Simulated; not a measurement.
**Preparing ZnO (P6_3mc) as a host crystal**

Aim: the runs on the perfect crystal ZnO (P6_3mc) that a defect calculation needs first.

Main program and level: unnamed code; plane-wave PAW DFT, r2SCAN; single point of the host's primitive cell on a dense mesh; PAW set soft_1, in the first sound run; inputs show where later runs differ.

## 1. Set-up

Symmetry: P6_3mc, No. 186, hexagonal system. Conventional cell: a = 3.235 Å, b = 3.235 Å, c = 5.212 Å, α = 90.00°, β = 90.00°, γ = 120.00°. Zn has 4 O at 1.97 to 1.98 Å nearest. Nearest to O lie 4 Zn at 1.97 to 1.98 Å. Farther neighbours and most contacts between anions are not listed.

## 2. Primitive cell on a dense mesh

A dense mesh gives the host's converged energy, against which the supercell's sampling is tested.

The input, dense/input.yaml:

```yaml
crystal:
  lattice:
    - [3.2348954936, 0.0, 0.0]
    - [-1.6174477468, 2.8015016761, 0.0]
    - [0.0, 0.0, 5.2122085006]
  atoms:
    - { symbol: Zn, position: [0.6666666667, 0.3333333333, 0.5004175159] }
    - { symbol: Zn, position: [0.3333333333, 0.6666666667, 0.0004175159] }
    - { symbol: O, position: [0.6666666667, 0.3333333333, 0.8798924841] }
    - { symbol: O, position: [0.3333333333, 0.6666666667, 0.3798924841] }
basis:
  ecutwfc: 500
  xc_grid: 2
hamiltonian:
  xc: r2scan
  pseudopotentials: { kind: paw, paw: { folder: soft_1 } }
kpoints:
  mp_grid: { grid: [10, 10, 6] }
scf:
  occupations: { method: fermi_dirac, width: 0.01 }
  max_iter: 80
```

Command:

```
$ dft run input.yaml --threads 8 --pin off --max-ram 15073MiB --backend cpu --events-out ev --progress --plain --runs-dir out
```

Numbers of over 12 decimals in the logs are rounded to 6 here.

What it wrote:

```text
Engine: dft, aarch64-unknown-linux-gnu
Pseudopotentials: kind: paw
Pseudopotential: Zn, paw, valence charge 12, recommended cutoff 500 eV (meta_gga), soft_1/Zn.paw
Pseudopotential: O, paw, valence charge 6, recommended cutoff 500 eV (meta_gga), soft_1/O.paw
Functional definition: r2SCAN
  parameter k0 = 0.174
  parameter k1 = 0.065
  parameter a1 = 4.9479
  exchange = r2scan_x(k0 = k0, k1 = k1, a1 = a1)
  correlation = r2scan_c
Crystal: 4 atoms, lattice volume = 47.236 Å³
Basis set: ecut = 500 eV, 1165 PW (Γ), exchange–correlation on 48×48×80 points (8 copies of the dense FFT grid, shifted against one another)
Bands: 22, of which v1, the nominal top of the filled ones, is band 18 counted from 1 (17 counted from 0)
Symmetry: 12 space group operations
Space group: P63mc (ITA 186), of the structure as read, at distance tolerance 3.6e-5 Å
k-points: 56 of 600 (time reversal used)
Non-local potential: Zn, projectors of the file, l = 0: 2, l = 1: 2, l = 2: 3, l = 3: 1
Non-local potential: O, projectors of the file, l = 0: 2, l = 1: 2, l = 2: 1
PAW form: soft (Blöchl's): semilocal exchange-correlation on the pseudo side does not see the compensation charge
PAW frozen core: Zn, regenerated for the run's functional (the file was generated under x = pbe(κ = 0.804, μ = 0.219515), c = pbe(β = 0.066725))
PAW frozen core: O, regenerated for the run's functional (the file was generated under x = pbe(κ = 0.804, μ = 0.219515), c = pbe(β = 0.066725))
PAW one-centre angular grid: Zn, 590 points (default); XC on 160 Gauss nodes
PAW one-centre angular grid: O, 302 points (default); XC on 160 Gauss nodes
Initial density: superposition of atomic densities (chi_scale 0.1, normalization cell, long waves kept (reshape's long-wave potential 0.00 eV rms))
Initial wavefunctions: pseudopotential atomic-orbital guess
Functional: x = r2scan, c = r2scan; τ floored in thin density (d = 2e-4 eV/Å³)
SCF iter   1: F=—  HF=-7790.853507 eV  |F-HF|=—  |Δ(HF+E_count)|=         —  Δρ=1.24e-1  dr2=3.82e0  dr2_τ=8.77e-2  ethr=3.10e-3  ⟨swp⟩=6.1  Hψ=6316  notcnv=0
preconditioner: auto → Resta (q_TF=auto, 2.608 Å⁻¹)  ε∞=5.7  [insulator: Δε(μ)=1.688 eV  Ē_g=14.889 eV  σ=0.010 eV  W_gap=1.00  n_scr=22 (ndim 8)  ℏωp=32.4 eV  f_vac=0.000  D(μ)=0.00/eV (n_scr^D=0)  ε∞_Penn≈5.7]
SCF iter   2: F=—  HF=-7789.893877 eV  |F-HF|=—  |Δ(HF+E_count)|=   9.60e-1  Δρ=3.02e-2  dr2=3.59e-1  dr2_τ=1.73e-2  ethr=3.10e-3  ⟨swp⟩=3.0  Hψ=3000  notcnv=0
SCF iter   3: F=—  HF=-7789.854250 eV  |F-HF|=—  |Δ(HF+E_count)|=   3.96e-2  Δρ=2.15e-2  dr2=1.72e-1  dr2_τ=3.93e-3  ethr=9.96e-4  ⟨swp⟩=2.0  Hψ=2799  notcnv=0
SCF iter   4: F=—  HF=-7789.854445 eV  |F-HF|=—  |Δ(HF+E_count)|=   1.95e-4  Δρ=8.20e-3  dr2=1.49e-2  dr2_τ=5.75e-4  ethr=4.79e-4  ⟨swp⟩=2.8  Hψ=2411  notcnv=0
SCF iter   5: F=—  HF=-7789.865689 eV  |F-HF|=—  |Δ(HF+E_count)|=   1.12e-2  Δρ=3.03e-3  dr2=3.83e-3  dr2_τ=1.53e-4  ethr=4.15e-5  ⟨swp⟩=2.8  Hψ=2900  notcnv=0
SCF iter   6: F=—  HF=-7789.864743 eV  |F-HF|=—  |Δ(HF+E_count)|=   9.46e-4  Δρ=1.39e-3  dr2=4.63e-4  dr2_τ=1.03e-5  ethr=1.07e-5  ⟨swp⟩=2.7  Hψ=2445  notcnv=0
SCF iter   7: F=—  HF=-7789.864844 eV  |F-HF|=—  |Δ(HF+E_count)|=   1.01e-4  Δρ=3.27e-4  dr2=3.40e-5  dr2_τ=1.48e-6  ethr=1.29e-6  ⟨swp⟩=2.0  Hψ=2351  notcnv=0
SCF iter   8: F=—  HF=-7789.864841 eV  |F-HF|=—  |Δ(HF+E_count)|=   3.04e-6  Δρ=5.02e-5  dr2=9.80e-7  dr2_τ=1.46e-8  ethr=9.45e-8  ⟨swp⟩=2.0  Hψ=2124  notcnv=0
SCF iter   9: F=-7789.864841 eV  HF=-7789.864841 eV  |F-HF|=2.20e-9  |Δ(HF+E_count)|=   1.91e-7  Δρ=7.24e-6  dr2=1.92e-8  dr2_τ=1.14e-9  ethr=2.78e-10  ⟨swp⟩=1.1  Hψ=3709  notcnv=0
SCF 1 converged in 9 iterations: F = -7789.864841 eV  dr2 = 1.92e-8
  greatest PAW one-centre occupation: 0.987 electrons in one spin orbital (limit 2), on the Zn atom at site 0 (counted from 0), in its partial waves of l = 2
SCF converged after 9 iterations
Free energy (F): -7789.864841 eV
Harris-Foulkes:  -7789.864841 eV  (|F-HF|=2.20e-9)
Internal energy: -7789.864841 eV  (E = F + TS)
E sigma→0 (E₀):  -7789.864841 eV
Fermi energy:    7.539011 eV
--- Per-component energies (eV) ---
  E_band       = 47.847030
  E_kinetic    = 629.976279
  E_local      = -4446.295142  (includes V_loc(G=0)·N_el)
  E_nonlocal   = 1767.647086
  E_hartree    = 1676.904392
  E_xc         = -280.241701
  E_vxc        = -304.725238  (∫ρ·V_xc dr)
  E_paw        = -4167.118959  (= ΣΔE_a)
  E_vpaw       = -970.514757  (= ΣTr[D̂ρ^β])
  E_aug_tail   = 0.000657  (compensation charges beyond the density's cutoff)
  E_vtau       = 17.947553  (kinetic-family band-sum trace: ∫τ·v_τ [+ j·A + Jᵃ·Aᵃ] dr)
  E_ewald      = -2970.308336
  E_core_change = -0.429116  (= ΣΔE_core)
  E_smearing   = -0.000000  (= −TS)
  E_closure    = -0.000000  (closes the sum)
  Σ components = -7789.864841   (vs F -7789.864841, Δ=0.00e0)
```

Wall time 3.7 s (8 threads of Arm Neoverse V1, shared host); peak memory 0.5 GiB; 19 s of CPU time.

## 3. Self-consistent run

This step: plane-wave PAW DFT, r2SCAN; single point of the defect-free supercell, a test of its k-points; PAW set soft_1.

System of this step: ZnO (P6_3mc). The cell holds 72 atoms: 36 Zn and 36 O. Cell: a = 9.705 Å, b = 9.705 Å, c = 10.424 Å, α = 90.0°, β = 90.0°, γ = 120.0°.

The input, pristine.sampling/input.yaml:

```yaml
crystal:
  lattice:
    - [9.7046864809, 0.0, 0.0]
    - [-4.8523432405, 8.4045050282, 0.0]
    - [0.0, 0.0, 10.4244170012]
  atoms:
    - { symbol: Zn, position: [0.2222222222, 0.1111111111, 0.250208758] }
    - { symbol: Zn, position: [0.1111111111, 0.2222222222, 0.000208758] }
    - { symbol: O, position: [0.2222222222, 0.1111111111, 0.439946242] }
    - { symbol: O, position: [0.1111111111, 0.2222222222, 0.189946242] }
    - { symbol: Zn, position: [0.2222222222, 0.1111111111, 0.750208758] }
    - { symbol: Zn, position: [0.1111111111, 0.2222222222, 0.500208758] }
    - { symbol: O, position: [0.2222222222, 0.1111111111, 0.939946242] }
    - { symbol: O, position: [0.1111111111, 0.2222222222, 0.689946242] }
    - { symbol: Zn, position: [0.2222222222, 0.4444444444, 0.250208758] }
    - { symbol: Zn, position: [0.1111111111, 0.5555555556, 0.000208758] }
    - { symbol: O, position: [0.2222222222, 0.4444444444, 0.439946242] }
    - { symbol: O, position: [0.1111111111, 0.5555555556, 0.189946242] }
    - { symbol: Zn, position: [0.2222222222, 0.4444444444, 0.750208758] }
    - { symbol: Zn, position: [0.1111111111, 0.5555555556, 0.500208758] }
    - { symbol: O, position: [0.2222222222, 0.4444444444, 0.939946242] }
    - { symbol: O, position: [0.1111111111, 0.5555555556, 0.689946242] }
    - { symbol: Zn, position: [0.2222222222, 0.7777777778, 0.250208758] }
    - { symbol: Zn, position: [0.1111111111, 0.8888888889, 0.000208758] }
    - { symbol: O, position: [0.2222222222, 0.7777777778, 0.439946242] }
    - { symbol: O, position: [0.1111111111, 0.8888888889, 0.189946242] }
    - { symbol: Zn, position: [0.2222222222, 0.7777777778, 0.750208758] }
    - { symbol: Zn, position: [0.1111111111, 0.8888888889, 0.500208758] }
    - { symbol: O, position: [0.2222222222, 0.7777777778, 0.939946242] }
    - { symbol: O, position: [0.1111111111, 0.8888888889, 0.689946242] }
    - { symbol: Zn, position: [0.5555555556, 0.1111111111, 0.250208758] }
    - { symbol: Zn, position: [0.4444444444, 0.2222222222, 0.000208758] }
    - { symbol: O, position: [0.5555555556, 0.1111111111, 0.439946242] }
    - { symbol: O, position: [0.4444444444, 0.2222222222, 0.189946242] }
    - { symbol: Zn, position: [0.5555555556, 0.1111111111, 0.750208758] }
    - { symbol: Zn, position: [0.4444444444, 0.2222222222, 0.500208758] }
    - { symbol: O, position: [0.5555555556, 0.1111111111, 0.939946242] }
    - { symbol: O, position: [0.4444444444, 0.2222222222, 0.689946242] }
    - { symbol: Zn, position: [0.5555555556, 0.4444444444, 0.250208758] }
    - { symbol: Zn, position: [0.4444444444, 0.5555555556, 0.000208758] }
    - { symbol: O, position: [0.5555555556, 0.4444444444, 0.439946242] }
    - { symbol: O, position: [0.4444444444, 0.5555555556, 0.189946242] }
    - { symbol: Zn, position: [0.5555555556, 0.4444444444, 0.750208758] }
    - { symbol: Zn, position: [0.4444444444, 0.5555555556, 0.500208758] }
    - { symbol: O, position: [0.5555555556, 0.4444444444, 0.939946242] }
    - { symbol: O, position: [0.4444444444, 0.5555555556, 0.689946242] }
    - { symbol: Zn, position: [0.5555555556, 0.7777777778, 0.250208758] }
    - { symbol: Zn, position: [0.4444444444, 0.8888888889, 0.000208758] }
    - { symbol: O, position: [0.5555555556, 0.7777777778, 0.439946242] }
    - { symbol: O, position: [0.4444444444, 0.8888888889, 0.189946242] }
    - { symbol: Zn, position: [0.5555555556, 0.7777777778, 0.750208758] }
    - { symbol: Zn, position: [0.4444444444, 0.8888888889, 0.500208758] }
    - { symbol: O, position: [0.5555555556, 0.7777777778, 0.939946242] }
    - { symbol: O, position: [0.4444444444, 0.8888888889, 0.689946242] }
    - { symbol: Zn, position: [0.8888888889, 0.1111111111, 0.250208758] }
    - { symbol: Zn, position: [0.7777777778, 0.2222222222, 0.000208758] }
    - { symbol: O, position: [0.8888888889, 0.1111111111, 0.439946242] }
    - { symbol: O, position: [0.7777777778, 0.2222222222, 0.189946242] }
    - { symbol: Zn, position: [0.8888888889, 0.1111111111, 0.750208758] }
    - { symbol: Zn, position: [0.7777777778, 0.2222222222, 0.500208758] }
    - { symbol: O, position: [0.8888888889, 0.1111111111, 0.939946242] }
    - { symbol: O, position: [0.7777777778, 0.2222222222, 0.689946242] }
    - { symbol: Zn, position: [0.8888888889, 0.4444444444, 0.250208758] }
    - { symbol: Zn, position: [0.7777777778, 0.5555555556, 0.000208758] }
    - { symbol: O, position: [0.8888888889, 0.4444444444, 0.439946242] }
    - { symbol: O, position: [0.7777777778, 0.5555555556, 0.189946242] }
    - { symbol: Zn, position: [0.8888888889, 0.4444444444, 0.750208758] }
    - { symbol: Zn, position: [0.7777777778, 0.5555555556, 0.500208758] }
    - { symbol: O, position: [0.8888888889, 0.4444444444, 0.939946242] }
    - { symbol: O, position: [0.7777777778, 0.5555555556, 0.689946242] }
    - { symbol: Zn, position: [0.8888888889, 0.7777777778, 0.250208758] }
    - { symbol: Zn, position: [0.7777777778, 0.8888888889, 0.000208758] }
    - { symbol: O, position: [0.8888888889, 0.7777777778, 0.439946242] }
    - { symbol: O, position: [0.7777777778, 0.8888888889, 0.189946242] }
    - { symbol: Zn, position: [0.8888888889, 0.7777777778, 0.750208758] }
    - { symbol: Zn, position: [0.7777777778, 0.8888888889, 0.500208758] }
    - { symbol: O, position: [0.8888888889, 0.7777777778, 0.939946242] }
    - { symbol: O, position: [0.7777777778, 0.8888888889, 0.689946242] }
basis:
  ecutwfc: 500
  xc_grid: 2
hamiltonian:
  xc: r2scan
  pseudopotentials: { kind: paw, paw: { folder: soft_1 } }
kpoints:
  mp_grid: { grid: [1, 1, 1], shift: [0.25, 0.25, 0.25] }
scf:
  occupations: { method: fermi_dirac, width: 0.01 }
  max_iter: 80
```

What it wrote:

```text
[...]
Crystal: 72 atoms, lattice volume = 850.248 Å³
Basis set: ecut = 500 eV, 21561 PW (Γ), exchange–correlation on 144×144×160 points (8 copies of the dense FFT grid, shifted against one another)
Bands: 396, of which v1, the nominal top of the filled ones, is band 324 counted from 1 (323 counted from 0)
Symmetry: 36 space group operations
k-points: 1
[...]
SCF iter   1: F=—  HF=-140235.940415 eV  |F-HF|=—  |Δ(HF+E_count)|=         —  Δρ=1.24e-1  dr2=6.87e1  dr2_τ=1.53e0  ethr=3.10e-3  ⟨swp⟩=7.0  Hψ=1687  notcnv=0  defer=3
[...]
SCF iter   3: F=—  HF=-140217.921385 eV  |F-HF|=—  |Δ(HF+E_count)|=   7.81e-1  Δρ=2.14e-2  dr2=3.08e0  dr2_τ=6.96e-2  ethr=9.99e-4  ⟨swp⟩=2.0  Hψ=726  notcnv=0  defer=45
automatic band count: iteration 3 solves 375 bands in place of 396: the levels show a gap, and the empty bands left out lie too high to hold charge; the band table lists the bands solved (type scf.n_extra_bands for more)
SCF iter   4: F=—  HF=-140217.938258 eV  |F-HF|=—  |Δ(HF+E_count)|=   1.69e-2  Δρ=8.24e-3  dr2=2.66e-1  dr2_τ=1.12e-2  ethr=4.75e-4  ⟨swp⟩=2.0  Hψ=624  notcnv=0  defer=45
[...]
SCF iter  10: F=-140218.126219 eV  HF=-140218.126219 eV  |F-HF|=3.32e-9  |Δ(HF+E_count)|=   1.96e-8  Δρ=1.73e-6  dr2=2.82e-8  dr2_τ=1.52e-9  ethr=1.22e-10  ⟨swp⟩=1.0  Hψ=997  notcnv=0
SCF 1 converged in 10 iterations: F = -140218.126219 eV  dr2 = 2.82e-8
[...]
SCF converged after 10 iterations
Free energy (F): -140218.126219 eV
[...]
Internal energy: -140218.126219 eV  (E = F + TS)
E sigma→0 (E₀):  -140218.126219 eV
Fermi energy:    8.111506 eV
[...]
```

Run time: 24 s. Hardware: 8 threads; peak memory 2.6 GiB; 2.9 min of CPU time.

Numbers from this step:

* energy over dense mesh: -0.007765 eV/atom

[end of part 1 of 3]

[Logs are printed without paths, hosts, clocks, repeated set-up lines and the standing remarks that a program may print on its own settings, such as how far it seeks lower states.]

[Hosts, paths, dates, database ids (printed as entryN), source tags and the programs' standing remarks are cut or masked in the printed files.]

[Runs of the host that timed out are not shown.]

[For some hosts the program warned that the k-mesh of the response run may be too coarse for force constants and the static dielectric constant; such warnings are not always shown.]

[The program warned that the k-mesh of a response run behind this text may be too coarse: force constants, and the static dielectric constant and all else formed from them, are not shown converged.]
